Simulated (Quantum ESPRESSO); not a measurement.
# AgBr (Fm-3m): a volume series of phonon spectra, part 3 of 8

Aim: how the vibrations of AgBr shift with volume, and the expansion that follows.

Experimental results on record:
- volume expansion coefficient 102.3 1e-6/K near room temperature (given in “Descriptors for thermal expansion in solids”, 2017, arXiv:1701.03966)

Quantum ESPRESSO 7.5; DFT PBE, scalar-relativistic, plane waves, GBRV ultrasoft pseudopotentials.

So far. Step 2 (A first coarse run): The start is under 1.8 GPa at this level and looks like an insulator or semiconductor on this mesh. Step 3 (Relaxation): After the last step pw.x solved the final cell once more on a basis chosen for it, which moves the energy without moving the atoms.

The database entry behind the starting cell differs from later determinations by our own check (about 0.6 % short of the room-temperature cell), so it need not match the best structure at ambient conditions.

## 4. Ground state at this cell

A tight ground state at this cell gives the energy and pressure of this member.

Input file scf.in:

```
 &control
    calculation='scf',
    prefix='x',
    outdir='./tmp',
    pseudo_dir='./pseudo',
    tprnfor=.true.,
    tstress=.true.,
 /
 &system
    ibrav=0,
    nat=2,
    ntyp=2,
    ecutwfc=40.0,
    ecutrho=240.0,
    occupations='fixed',
    nbnd=15,
 /
 &electrons
    conv_thr=1.0d-12,
    mixing_beta=0.7,
    electron_maxstep=100,
 /
ATOMIC_SPECIES
 Ag    107.8682  Ag.upf
 Br     79.9040  Br.upf
CELL_PARAMETERS angstrom
     0.000000000    2.908546143    2.908546143
     2.908546143    0.000000000    2.908546143
     2.908546143    2.908546143    0.000000000
ATOMIC_POSITIONS crystal
 Ag     0.000000000   0.000000000   0.000000000
 Br     0.500000000   0.500000000   0.500000000
K_POINTS automatic
 8 8 8 0 0 0
```

The run is started by

```bash
OMP_NUM_THREADS=1 mpirun -n 4 pw.x -nk 4 -in scf.in > scf.out
```

The program printed:

```text
[banner, memory and clock lines left out]
Program PWSCF v.7.5

     Message from routine setup:
     using ibrav=0 with symmetry is DISCOURAGED, use correct ibrav instead

     G-vector sticks info

     bravais-lattice index     =            0
     lattice parameter (alat)  =       7.7730  a.u.
     unit-cell volume          =     332.0890 (a.u.)^3
     number of atoms/cell      =            2
     number of atomic types    =            2
     number of electrons       =        26.00
     number of Kohn-Sham states=           15
     kinetic-energy cutoff     =      40.0000  Ry
     charge density cutoff     =     240.0000  Ry
     scf convergence threshold =      1.0E-12
     mixing beta               =       0.7000
     number of iterations used =            8  plain     mixing
     Exchange-correlation=  SLA  PW   PBX  PBC
                           (   1   4   3   4   0   0   0)

     celldm(1)=   7.773021  celldm(2)=   0.000000  celldm(3)=   0.000000
     celldm(4)=   0.000000  celldm(5)=   0.000000  celldm(6)=   0.000000

     crystal axes: (cart. coord. in units of alat)
               a(1) = (   0.000000   0.707107   0.707107 )
               a(2) = (   0.707107   0.000000   0.707107 )
               a(3) = (   0.707107   0.707107   0.000000 )

     reciprocal axes: (cart. coord. in units 2 pi/alat)
               b(1) = ( -0.707107  0.707107  0.707107 )
               b(2) = (  0.707107 -0.707107  0.707107 )
               b(3) = (  0.707107  0.707107 -0.707107 )

     PseudoPot. # 1 for Ag read from file:
     ./pseudo/Ag.upf
     Pseudo is Ultrasoft + core correction, Zval = 19.0
     Using radial grid of  887 points,  6 beta functions with:
                l(1) =   0
                l(2) =   0
                l(3) =   1
                l(4) =   1
                l(5) =   2
                l(6) =   2
     Q(r) pseudized with  6 coefficients,  rinner =    1.300   1.300   1.300
                                                       1.300   1.300

     PseudoPot. # 2 for Br read from file:
     ./pseudo/Br.upf
     Pseudo is Ultrasoft + core correction, Zval =  7.0
     Using radial grid of  879 points,  6 beta functions with:
                l(1) =   0
                l(2) =   0
                l(3) =   1
                l(4) =   1
                l(5) =   2
                l(6) =   2
     Q(r) pseudized with  8 coefficients,  rinner =    1.100   1.100   1.100
                                                       1.100   1.100

     atomic species   valence    mass     pseudopotential
     Ag               19.00   107.86820     Ag( 1.00)
     Br                7.00    79.90400     Br( 1.00)

     48 Sym. Ops., with inversion, found

   Cartesian axes

     site n.     atom                  positions (alat units)
         1        Ag     tau(   1) = (   0.0000000   0.0000000   0.0000000  )
         2        Br     tau(   2) = (   0.7071068   0.7071068   0.7071068  )

     number of k points=    29
                       cart. coord. in units 2pi/alat
        k(    1) = (   0.0000000   0.0000000   0.0000000), wk =   0.0039062
        k(    2) = (   0.0883883   0.0883883  -0.0883883), wk =   0.0312500
        k(    3) = (   0.1767767   0.1767767  -0.1767767), wk =   0.0312500
        k(    4) = (   0.2651650   0.2651650  -0.2651650), wk =   0.0312500
        k(    5) = (  -0.3535534  -0.3535534   0.3535534), wk =   0.0156250
        k(    6) = (   0.1767767   0.0000000   0.0000000), wk =   0.0234375
        k(    7) = (   0.2651650   0.0883883  -0.0883883), wk =   0.0937500
        k(    8) = (   0.3535534   0.1767767  -0.1767767), wk =   0.0937500
        k(    9) = (  -0.2651650  -0.4419417   0.4419417), wk =   0.0937500
        k(   10) = (  -0.1767767  -0.3535534   0.3535534), wk =   0.0937500
        k(   11) = (  -0.0883883  -0.2651650   0.2651650), wk =   0.0937500
        k(   12) = (   0.0000000  -0.1767767   0.1767767), wk =   0.0468750
        k(   13) = (   0.3535534   0.0000000   0.0000000), wk =   0.0234375
        k(   14) = (   0.4419417   0.0883883  -0.0883883), wk =   0.0937500
        k(   15) = (  -0.1767767  -0.5303301   0.5303301), wk =   0.0937500
        k(   16) = (  -0.0883883  -0.4419417   0.4419417), wk =   0.0937500
[...]
k(   22) = (   0.3535534   0.1767767   0.0000000), wk =   0.0937500
        k(   23) = (  -0.2651650  -0.4419417   0.6187184), wk =   0.1875000
        k(   24) = (  -0.1767767  -0.3535534   0.5303301), wk =   0.0937500
        k(   25) = (  -0.1767767  -0.5303301   0.7071068), wk =   0.0937500
        k(   26) = (  -0.0883883  -0.4419417   0.6187184), wk =   0.1875000
        k(   27) = (   0.0000000  -0.3535534   0.5303301), wk =   0.0937500
        k(   28) = (  -0.7071068   0.1767767  -0.0000000), wk =   0.0468750
        k(   29) = (  -0.7071068   0.3535534   0.0000000), wk =   0.0234375

     Dense  grid:    20827 G-vectors     FFT dimensions: (  40,  40,  40)

     Smooth grid:    11311 G-vectors     FFT dimensions: (  32,  32,  32)

     Check: negative core charge=   -0.000001

     Initial potential from superposition of free atoms

     starting charge      25.4999, renormalised to      26.0000
     Starting wfcs are   17 randomized atomic wfcs

     per-process dynamical memory:    35.0 Mb

     Self-consistent Calculation

     iteration #  1     ecut=    40.00 Ry     beta= 0.70
     Davidson diagonalization with overlap
     ethr =  1.00E-02,  avg # of iterations =  2.7

     total energy              =    -342.14004445 Ry
     estimated scf accuracy    <       0.67171879 Ry

     iteration #  2     ecut=    40.00 Ry     beta= 0.70
     Davidson diagonalization with overlap
     ethr =  2.58E-03,  avg # of iterations =  2.3

     total energy              =    -342.38694281 Ry
     estimated scf accuracy    <       0.75442900 Ry

     iteration #  3     ecut=    40.00 Ry     beta= 0.70
     Davidson diagonalization with overlap
     ethr =  2.58E-03,  avg # of iterations =  2.0

     total energy              =    -342.51252489 Ry
     estimated scf accuracy    <       0.00844178 Ry

     iteration #  4     ecut=    40.00 Ry     beta= 0.70
     Davidson diagonalization with overlap
     ethr =  3.25E-05,  avg # of iterations =  2.6

     total energy              =    -342.51458778 Ry
     estimated scf accuracy    <       0.00012784 Ry

     iteration #  5     ecut=    40.00 Ry     beta= 0.70
     Davidson diagonalization with overlap
     ethr =  4.92E-07,  avg # of iterations =  2.9

     total energy              =    -342.51463643 Ry
     estimated scf accuracy    <       0.00000926 Ry

     iteration #  6     ecut=    40.00 Ry     beta= 0.70
     Davidson diagonalization with overlap
     ethr =  3.56E-08,  avg # of iterations =  2.0

     total energy              =    -342.51463794 Ry
     estimated scf accuracy    <       0.00000192 Ry

     iteration #  7     ecut=    40.00 Ry     beta= 0.70
     Davidson diagonalization with overlap
     ethr =  7.39E-09,  avg # of iterations =  2.2

     total energy              =    -342.51463847 Ry
     estimated scf accuracy    <       0.00000005 Ry

     iteration #  8     ecut=    40.00 Ry     beta= 0.70
     Davidson diagonalization with overlap
     ethr =  1.74E-10,  avg # of iterations =  2.2

     total energy              =    -342.51463848 Ry
     estimated scf accuracy    <          7.1E-09 Ry

     iteration #  9     ecut=    40.00 Ry     beta= 0.70
     Davidson diagonalization with overlap
     ethr =  2.74E-11,  avg # of iterations =  2.0

     total energy              =    -342.51463848 Ry
     estimated scf accuracy    <          5.2E-10 Ry

     iteration # 10     ecut=    40.00 Ry     beta= 0.70
     Davidson diagonalization with overlap
     ethr =  2.00E-12,  avg # of iterations =  2.0

     total energy              =    -342.51463848 Ry
     estimated scf accuracy    <          7.3E-12 Ry

     iteration # 11     ecut=    40.00 Ry     beta= 0.70
     Davidson diagonalization with overlap
     ethr =  1.00E-13,  avg # of iterations =  2.0

     End of self-consistent calculation

          k = 0.0000 0.0000 0.0000 (  1411 PWs)   bands (ev):

   -82.4634 -45.9793 -45.9793 -45.9793  -7.2837   4.9143   4.9143   4.9143
     4.9143   4.9143   5.7575   5.7575   5.7575   8.2297  17.4861

          k = 0.0884 0.0884-0.0884 (  1423 PWs)   bands (ev):

   -82.4634 -45.9795 -45.9795 -45.9795  -7.2294   4.5444   4.5444   4.5941
     4.9533   4.9533   5.4085   6.1897   6.1897   9.0489  16.1699

          k = 0.1768 0.1768-0.1768 (  1405 PWs)   bands (ev):

   -82.4634 -45.9796 -45.9794 -45.9794  -7.0929   3.6523   4.0600   4.0600
     5.0497   5.0497   5.3672   6.8368   6.8368  10.3827  14.7173

          k = 0.2652 0.2652-0.2652 (  1423 PWs)   bands (ev):

   -82.4633 -45.9807 -45.9795 -45.9795  -6.9481   2.8843   3.7340   3.7340
     5.1493   5.1493   5.4624   7.3485   7.3485  11.2394  13.9864

          k =-0.3536-0.3536 0.3536 (  1404 PWs)   bands (ev):

   -82.4633 -45.9808 -45.9793 -45.9793  -6.8854   2.6018   3.6209   3.6209
     5.1917   5.1917   5.5148   7.5480   7.5480  11.3985  13.9102

          k = 0.1768 0.0000 0.0000 (  1419 PWs)   bands (ev):

   -82.4634 -45.9795 -45.9795 -45.9795  -7.2131   4.1134   4.8039   4.8039
     4.8782   4.9354   5.8294   5.8294   5.9470   9.3717  16.3018

          k = 0.2652 0.0884-0.0884 (  1413 PWs)   bands (ev):

   -82.4634 -45.9797 -45.9796 -45.9795  -7.1085   3.6012   4.3763   4.4094
     4.9405   5.0566   5.4758   6.1771   6.6042  10.4667  14.6631

          k = 0.3536 0.1768-0.1768 (  1424 PWs)   bands (ev):

   -82.4633 -45.9805 -45.9797 -45.9796  -6.9707   3.1066   3.8334   3.9713
     5.0482   5.1653   5.4536   6.7368   7.0779  11.4089  13.4412

          k =-0.2652-0.4419 0.4419 (  1433 PWs)   bands (ev):

   -82.4633 -45.9810 -45.9798 -45.9797  -6.8816   2.7763   3.6416   3.7067
     5.1494   5.2024   5.4918   7.1231   7.2425  11.8936  12.8505

          k =-0.1768-0.3536 0.3536 (  1421 PWs)   bands (ev):

   -82.4633 -45.9808 -45.9797 -45.9795  -6.9002   2.8296   3.6532   3.7709
     5.1557   5.1774   5.4891   6.7993   7.5018  11.9397  13.0019

          k =-0.0884-0.2652 0.2652 (  1411 PWs)   bands (ev):

   -82.4633 -45.9801 -45.9796 -45.9794  -7.0139   3.2664   3.8059   4.1630
     5.0605   5.1244   5.4728   6.2952   7.3566  11.2300  13.9687

          k = 0.0000-0.1768 0.1768 (  1406 PWs)   bands (ev):

   -82.4634 -45.9796 -45.9795 -45.9793  -7.1493   3.9261   4.1300   4.5854
     4.9772   5.0368   5.5579   5.8723   6.8459  10.0057  15.5181

          k = 0.3536 0.0000 0.0000 (  1427 PWs)   bands (ev):

   -82.4633 -45.9801 -45.9797 -45.9797  -7.0523   3.3577   4.6920   4.6920
     4.7915   4.9867   5.8001   5.8001   5.9903  10.7579  14.2447

          k = 0.4419 0.0884-0.0884 (  1420 PWs)   bands (ev):

   -82.4633 -45.9804 -45.9797 -45.9797  -6.9547   3.2194   4.2734   4.3543
     4.9061   5.1613   5.5007   5.9983   6.3381  10.7063  14.2221

          k =-0.1768-0.5303 0.5303 (  1423 PWs)   bands (ev):

   -82.4633 -45.9806 -45.9800 -45.9798  -6.8718   3.1996   3.7738   3.9647
     5.0380   5.2289   5.4442   6.3452   6.5363  10.9650  13.8042

          k =-0.0884-0.4419 0.4419 (  1426 PWs)   bands (ev):

   -82.4633 -45.9807 -45.9801 -45.9797  -6.8548   3.0837   3.7352   3.7837
     5.1466   5.1914   5.4923   6.0362   7.1110  11.6859  13.3257

          k = 0.0000-0.3536 0.3536 (  1414 PWs)   bands (ev):

[...]
k = 0.5303-0.0000 0.0000 (  1407 PWs)   bands (ev):

[...]
k =-0.0884-0.6187 0.6187 (  1416 PWs)   bands (ev):

[...]
k = 0.0000-0.5303 0.5303 (  1422 PWs)   bands (ev):

[...]
k =-0.7071 0.0000 0.0000 (  1428 PWs)   bands (ev):

[...]
k = 0.3536 0.1768 0.0000 (  1411 PWs)   bands (ev):

   -82.4633 -45.9801 -45.9795 -45.9795  -7.0073   3.2701   4.0048   4.3722
     5.0059   5.1298   5.6125   5.8241   6.9743  11.2320  13.7879

          k =-0.2652-0.4419 0.6187 (  1418 PWs)   bands (ev):

   -82.4633 -45.9806 -45.9798 -45.9796  -6.9022   3.0718   3.7363   4.0073
     5.0889   5.1958   5.4981   6.1331   7.1081  11.7531  13.1751

          k =-0.1768-0.3536 0.5303 (  1422 PWs)   bands (ev):

   -82.4633 -45.9807 -45.9800 -45.9796  -6.8574   3.0116   3.7160   3.7365
     5.1467   5.1986   5.4680   6.4213   6.9859  11.9943  12.8505

          k =-0.1768-0.5303 0.7071 (  1421 PWs)   bands (ev):

   -82.4633 -45.9805 -45.9799 -45.9798  -6.8860   3.2975   4.0116   4.2813
     5.0635   5.2021   5.5524   5.5694   6.3678  10.5118  14.7228

          k =-0.0884-0.4419 0.6187 (  1424 PWs)   bands (ev):

   -82.4633 -45.9805 -45.9802 -45.9798  -6.8415   3.4532   3.7559   3.9669
     5.1221   5.2380   5.4202   5.7500   6.3566  11.0036  14.2578

          k = 0.0000-0.3536 0.5303 (  1427 PWs)   bands (ev):

   -82.4633 -45.9806 -45.9802 -45.9798  -6.8483   3.2521   3.7533   3.9057
     5.1721   5.1908   5.5722   5.6299   6.7718  11.6275  13.6092

          k =-0.7071 0.1768-0.0000 (  1418 PWs)   bands (ev):

   -82.4633 -45.9806 -45.9800 -45.9799  -6.8429   3.6281   4.0103   4.2672
     5.2299   5.2790   5.2855   5.3398   5.8887  10.0388  14.7591

          k =-0.7071 0.3536 0.0000 (  1424 PWs)   bands (ev):

   -82.4633 -45.9803 -45.9803 -45.9800  -6.8290   3.5973   3.8626   3.8626
     5.2854   5.2857   5.3900   5.3900   6.1263  11.2781  14.6907

     highest occupied, lowest unoccupied level (ev):     7.5480    8.2297

!    total energy              =    -342.51463848 Ry
     estimated scf accuracy    <          5.6E-13 Ry

     The total energy is the sum of the following terms:
     one-electron contribution =    -196.94427827 Ry
     hartree contribution      =     106.96102956 Ry
     xc contribution           =     -55.15857185 Ry
     ewald contribution        =    -197.37281791 Ry

     convergence has been achieved in  11 iterations

     Forces acting on atoms (cartesian axes, Ry/au):

     atom    1 type  1   force =     0.00000000   -0.00000000   -0.00000000
     atom    2 type  2   force =     0.00000000    0.00000000    0.00000000

     Total force =     0.000000     Total SCF correction =     0.000000

     Computing stress (Cartesian axis) and pressure

          total   stress  (Ry/bohr**3)                   (kbar)     P=       -0.79
  -0.00000534  -0.00000000  -0.00000000           -0.79       -0.00       -0.00
   0.00000000  -0.00000534  -0.00000000            0.00       -0.79       -0.00
  -0.00000000  -0.00000000  -0.00000534           -0.00       -0.00       -0.79

     XML data file, charge density, pseudopotentials, collected wavefunctions
```

Run time: 3.7 s. Hardware: 4 MPI ranks of Intel Xeon 6975P-C (Granite Rapids), shared host; 14 s of CPU time.

Numbers from this step:

```yaml
pressure: -0.079 GPa
```

On a basis chosen for the relaxed cell the pressure is -0.079 GPa, small enough for phonons.

(Part 3 of 8 ends here.)

[Logs are printed without paths, hosts, clocks, repeated set-up lines and the standing remarks that a program may print on its own settings, such as how far it seeks lower states.]

[Hosts, paths, dates, database ids (printed as entryN), source tags and the programs' standing remarks are cut or masked in the printed files.]

[A step with changed settings may run another functional than the one named; its input shows which.]

[Pressures of single members of a volume series are the stress at the run's cutoff; with an incomplete basis they can lie off −dE/dV of the same runs, and they are not shown converged.]
